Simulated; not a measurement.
# Cerium in P6_3/mmc, not its usual structure: which magnetic order is lowest, part 2 of 2

Aim: find out whether Cerium in P6_3/mmc, not its usual structure carries moments, and which collinear order costs least.

Plane-wave spin-polarised DFT; first run at PBE with U = 6 eV on Ce f; each input names its own settings.

So far, largest site moment (μB): step 2 (order 1, typed as ferro ++) 1.20; step 3 (start 2: antiferro +−) 1.15; step 4 (run 3 (antiferro q=(0,0,1/2) +−+−)) 0.725.

This is not the structure that Ce takes at ambient pressure and room temperature; it is a model or a phase of other conditions.

In doubt: a part-filled 4f shell, where there is one, can sit in one of many states (in some of the runs), so energies may not be the lowest and differences between runs may mislead; derivatives with an open 4f shell can jump between states (in some of the runs), which bears on exchange couplings and what follows from them.

## Step 5: Order 4, typed as antiferro q=(0,1/2,0) +−−+

Level of this step: PBE with U = 6 eV on Ce f; plane-wave spin-polarised DFT, collinear, default PAW files, self-consistent single point.

The cell is doubled to 4 atoms to hold this order.

This run holds the same structure in another cell (b 3.650 → 7.300 Å, c 11.920 → 5.960 Å).

Input file input.yaml:

```yaml
crystal:
  lattice:
    - [3.65, 0.0, 0.0]
    - [-3.65, 6.3219854476, 0.0]
    - [0.0, 0.0, 5.96]
  atoms:
    - { symbol: Ce, position: [0.3333333333, 0.3333333334, 0.25], spin: 1.0 }
    - { symbol: Ce, position: [0.3333333333, 0.8333333333, 0.25], spin: -1.0 }
    - { symbol: Ce, position: [0.6666666667, 0.1666666666, 0.75], spin: -1.0 }
    - { symbol: Ce, position: [0.6666666667, 0.6666666666, 0.75], spin: 1.0 }
magnetization:
  spin_polarized: true
kpoints:
  mp_grid: { grid: [12, 6, 6] }
hamiltonian:
  xc: pbe
  hubbard: { sites: [{ species: Ce, l: f, u_eff: 6.0 }] }
scf:
  occupations: { method: fermi_dirac, width: 0.15 }
  lower_state_search: "off"
checkpoint:
  write: ground.run
  compress: false
  write_wavefunctions: false
  write_every: 100000
```

Run with:

```sh
$ dft run input.yaml --threads 2 --pin off --max-ram 5120MiB --backend cpu --events-out ev --progress --plain --runs-dir out
```

Numbers of over 12 decimals in the logs are rounded to 6 here.

What it wrote:

```text
Ce: projections on atomic orbitals take those of the free atom [Kr 4d10] 4f1 5s2 5p6 5d1 6s2, of charge +0.00 (hamiltonian.pseudopotentials.projection_atoms); the dataset's partial waves leave at most 1.4e-5 of an orbital's norm unspanned inside its sphere
band count auto-derived: 60, from the close of a first SCF at 32 (N_el = 48.0; filled up to band 24; 32 by the electrons, moments and atoms)
[...]
preconditioner: auto → Kerker (q_TF=auto, 2.289 Å⁻¹)  [metal: Δε(μ)=0.003 eV  Ē_g=14.093 eV  σ=0.150 eV  W_gap=0.00  n_scr=34 (ndim 8)  ℏωp=20.0 eV  f_vac=0.004  D(μ)=6.11/eV (n_scr^D=54)]
spin=Collinear: Kerker preconditioning applied to the charge; magnetization (m = ρ↑ − ρ↓) channel mixes plain (no charge-response kernel on spin).
[key lines of the parts left out:]
SCF converged after 57 iterations
Magnetization: -0.0358 μB (23.9821 up, 24.0179 down)
Free energy (F): -26298.473532 eV
Fermi energy:    12.443663 eV
```

Wall time 6.1 min (2 threads of Arm Neoverse V1, shared host); peak memory 1.5 GiB.

The run was cut off at the time limit after its SCF loop had closed; no result of it is taken.

## Step 6: Run 5 (antiferro q=(0,1/2,0) +−+−)

This order needs a doubled cell of 4 atoms.

This run holds the same structure in another cell (b 3.650 → 7.300 Å, c 11.920 → 5.960 Å).

input.yaml, the sections that differ from step 5:

```yaml
crystal:
  lattice:
    - [3.65, 0.0, 0.0]
    - [-3.65, 6.3219854476, 0.0]
    - [0.0, 0.0, 5.96]
  atoms:
    - { symbol: Ce, position: [0.3333333333, 0.3333333334, 0.25], spin: 1.0 }
    - { symbol: Ce, position: [0.3333333333, 0.8333333333, 0.25], spin: -1.0 }
    - { symbol: Ce, position: [0.6666666667, 0.1666666666, 0.75], spin: 1.0 }
    - { symbol: Ce, position: [0.6666666667, 0.6666666666, 0.75], spin: -1.0 }
# magnetization, kpoints, hamiltonian, scf, checkpoint: as in step 5
```

What it wrote:

```text
Ce: projections on atomic orbitals take those of the free atom [Kr 4d10] 4f1 5s2 5p6 5d1 6s2, of charge +0.00 (hamiltonian.pseudopotentials.projection_atoms); the dataset's partial waves leave at most 1.4e-5 of an orbital's norm unspanned inside its sphere
band count auto-derived: 60, from the close of a first SCF at 32 (N_el = 48.0; filled up to band 24; 32 by the electrons, moments and atoms)
Engine: dft, aarch64-unknown-linux-gnu
Pseudopotentials: kind: paw
Pseudopotential: Ce, paw, valence charge 12, recommended cutoff 420 eV (normal), Ce.paw
[...]
SCF iter  75: F=—  HF=-26296.510648 eV  |F-HF|=—  |Δ(HF+E_count)|=   1.14e-2  Δρ=6.49e-4 (↑3.89e-4 ↓6.49e-4)  dr2=6.80e-4  dr2_m=1.78e-4  M=-0.595 μB ∫|m|=4.905 μB  β_m=0.93  ethr=7.32e-7  ⟨swp⟩=6.1  Hψ=20450  notcnv=0
SCF iter  76: F=—  HF=-26296.498170 eV  |F-HF|=—  |Δ(HF+E_count)|=   1.25e-2  Δρ=2.59e-3 (↑9.17e-4 ↓2.59e-3)  dr2=1.14e-2  dr2_m=2.42e-3  M=-0.640 μB ∫|m|=4.955 μB  β_m=0.82  ethr=7.32e-7  ⟨swp⟩=7.0  Hψ=24950  notcnv=0  defer=3  recentre
Error: SIGTERM received: cancelled by the caller after 76 completed SCF iterations
```

Elapsed: 6 min, on 2 threads; peak memory 1.1 GiB.

Residual by cycle:

cycle, log10 residual and a bar from the least value:
```
        1        1.7 #############################
        8        0.6 #######################
       15        1.8 ##############################
       21        0.6 #######################
       28        0.7 #######################
       35        1.5 ############################
       42       -0.1 ###################
       49       -0.9 ##############
       56       -2.2 ######
       62       -2.6 ####
       69       -3.3 
       76       -1.9 ########
```

The run was cut off at its time limit.

After 76 cycles the residual stands at 0.011.

The program's message: “Error: SIGTERM received: cancelled by the caller after 76 completed SCF iterations”

## Step 7: Order 6, typed as antiferro q=(0,1/2,1/2) +−+−

The cell is doubled to 4 atoms to hold this order.

This run holds the same structure in another cell (b 3.650 → 7.300 Å, c 11.920 → 6.989 Å, α 90.0 → 58.5°, β 90.0 → 105.1°).

input.yaml, the sections that differ from step 6:

```yaml
crystal:
  lattice:
    - [3.65, 0.0, 0.0]
    - [-3.65, 6.3219854476, 0.0]
    - [-1.825, 3.1609927238, 5.96]
  atoms:
    - { symbol: Ce, position: [0.3333333333, 0.2083333333, 0.25], spin: 1.0 }
    - { symbol: Ce, position: [0.3333333333, 0.7083333333, 0.25], spin: -1.0 }
    - { symbol: Ce, position: [0.6666666667, 0.7916666666, 0.75], spin: 1.0 }
    - { symbol: Ce, position: [0.6666666667, 0.2916666666, 0.75], spin: -1.0 }
kpoints:
  mp_grid: { grid: [12, 12, 12] }
# magnetization, hamiltonian, scf, checkpoint: as in step 6
```

What it wrote:

```text
Ce: projections on atomic orbitals take those of the free atom [Kr 4d10] 4f1 5s2 5p6 5d1 6s2, of charge +0.00 (hamiltonian.pseudopotentials.projection_atoms); the dataset's partial waves leave at most 1.4e-5 of an orbital's norm unspanned inside its sphere
band count auto-derived: 60, from the close of a first SCF at 32 (N_el = 48.0; filled up to band 24; 32 by the electrons, moments and atoms)
Engine: dft, aarch64-unknown-linux-gnu
Pseudopotentials: kind: paw
Pseudopotential: Ce, paw, valence charge 12, recommended cutoff 420 eV (normal), Ce.paw
[...]
SCF iter  28: F=—  HF=-26298.096821 eV  |F-HF|=—  |Δ(HF+E_count)|=   1.18e-1  Δρ=3.53e-2 (↑3.53e-2 ↓3.53e-2)  dr2=2.72e0  dr2_m=8.60e-1  M=0.000 μB ∫|m|=4.494 μB  β_m=0.51  ethr=3.10e-3  ⟨swp⟩=6.9  Hψ=40083  notcnv=2  defer=280
SCF iter  29: F=—  HF=-26298.083398 eV  |F-HF|=—  |Δ(HF+E_count)|=   1.34e-2  Δρ=2.83e-2 (↑2.83e-2 ↓2.83e-2)  dr2=1.94e0  dr2_m=5.11e-1  M=0.000 μB ∫|m|=4.532 μB  β_m=0.80  ethr=3.10e-3  ⟨swp⟩=6.2  Hψ=66715  notcnv=0  defer=15
Error: SIGTERM received: cancelled by the caller after 29 completed SCF iterations
```

Elapsed: 6 min, on 2 threads; peak memory 3.7 GiB.

Residual by cycle:

cycle, log10 residual and a bar from the least value:
```
        1        1.7 ##############################
        4        1.1 #################
        6        1.3 ######################
        9        1.5 #########################
       11        1.6 #############################
       14        1.5 ##########################
       16        0.5 ####
       19        0.6 #######
       21        1.0 ###############
       24        0.6 #######
       26        0.6 ######
       29        0.3
```

The run was cut off at its time limit.

After 29 cycles the residual stands at 1.9.

The program's message: “Error: SIGTERM received: cancelled by the caller after 29 completed SCF iterations”

## Step 8: Ranking

Lowest of the starts tried; no proof of the ground state. Ranking, by row:

```
               typed order        final state  order kept  energy over the lowest (meV an atom)  energy (meV a magnetic atom)  largest moment (μB)  net moment (μB a cell)  atoms
              antiferro +-  antiferromagnetic         yes                                     0                             0                1.154                       0      2
                  ferro ++      ferromagnetic         yes                                 0.394                         0.394                1.202                   2.702      2
antiferro q=(0,0,1/2) +-+-  antiferromagnetic         yes                                 421.2                         421.2                0.725                       0      4
```

## Step 9: Do the couplings give these energies?

Couplings from a run on the lowest state (constrained moments), for some of the shells:

```
 pair  distance (Å)  mean J (meV)  range within the shell (meV)
Ce–Ce          3.65        -0.622                           2.2
Ce–Ce          5.16        -0.110                             0
Ce–Ce          5.96        -0.343                             0
Ce–Ce          6.32        -0.216                          0.14
Ce–Ce          6.99        0.0778                             0
Ce–Ce          7.30        0.0835                             0
Ce–Ce          8.16        0.0655                             0
Ce–Ce          8.69        0.0156                             0
```

With E = −Σ J e·e over ordered pairs, summed pair by pair out to 11.54 Å, the orders cost (meV a magnetic atom):

```
               typed order  self-consistent  from the couplings
              antiferro +-              0.0                 0.0
                  ferro ++              0.4                -1.8
antiferro q=(0,0,1/2) +-+-            421.2                 0.4
```

## Step 10: Results

```
lowest of the finished runs       : antiferromagnetic (typed antiferro +−)
largest site moment in that state : 1.15 μB
net moment a cell in that state   : 0 μB
next state                        : ferromagnetic, 0.394 meV a magnetic atom higher
```

Of the runs that finished, the antiferromagnetic state from the start «antiferro +−» lies lowest, with moments up to 1.15 μB, 0.39 meV a magnetic atom below the next, a ferromagnetic state. The ranking misses a lower state: the start «antiferro q=(0,1/2,0) +−−+» had converged 945 meV an atom below the lowest ranked state before its run was cut in a later stage. When it was cut no result file was written. The two lowest states lie so close that the mesh, the functional or spin–orbit coupling could swap them. A coupling run on the lowest state with moments reads a negative rotation (-34 meV a cell at q = (0.00, 0.43, 0.25) of its cell, a point of a coarse mesh), so another order, collinear or not, may lie lower; for orders in the ranking the self-consistent energies outweigh this reading. The couplings rank the orders otherwise than the self-consistent runs; why was not tested. Not in the ranking, since the run did not finish: «antiferro q=(0,1/2,0) +−−+», «antiferro q=(0,1/2,0) +−+−» and «antiferro q=(0,1/2,1/2) +−+−». When it was cut, «antiferro q=(0,1/2,0) +−−+» had a Harris–Foulkes energy 945 meV an atom below the lowest ranked state, so the ranking may miss the ground state. When it was cut, «antiferro q=(0,1/2,0) +−+−» had a Harris–Foulkes energy 451 meV an atom below the lowest ranked state, so the ranking may miss the ground state. The smearing matters: by the energies extrapolated to zero width, «ferro ++» would come first. These are free energies at a smearing of 0.15 eV.

Caveats: Only free energies at a smearing of 0.15 eV are compared; with states at the Fermi level the differences shift at zero width. Only the starts of this study were tried; further patterns, canted and longer-period orders are not in the ranking. This is not the lowest state: the start «antiferro q=(0,1/2,0) +−−+» had converged 945 meV an atom lower before its run was cut in a later stage, so the results are those of an excited state. The cell is a database entry; whether it is the phase that this substance takes at low temperature was not checked, so the results belong to this structure alone. The program's own search for lower states was off in the run that this rests on. Compounds of Ce, Sm and Yb can be of mixed valence; a U then imposes a local moment that the real crystal need not have. The orders may have ended in unlike orbital states under U, so the ranking may not be one of magnetic orders alone and the state may not be the lowest. Open f shells have many stationary orbital fillings and no spin–orbit coupling acts here, so the state need not be the lowest and spin-only moments miss the orbital part.

[Logs and program files are shortened in this print: banners, set-up blocks, solver, clock and traceback lines can be left out without a mark of their own.]

[Logs are printed without paths, hosts, clocks, repeated set-up lines and the standing remarks that a program may print on its own settings, such as how far it seeks lower states.]

[Hosts, paths, dates, database ids (printed as entryN), source tags and the programs' standing remarks are cut or masked in the printed files.]

[Where a cell is said to come from a database of computed structures, the database is the Materials Project.]
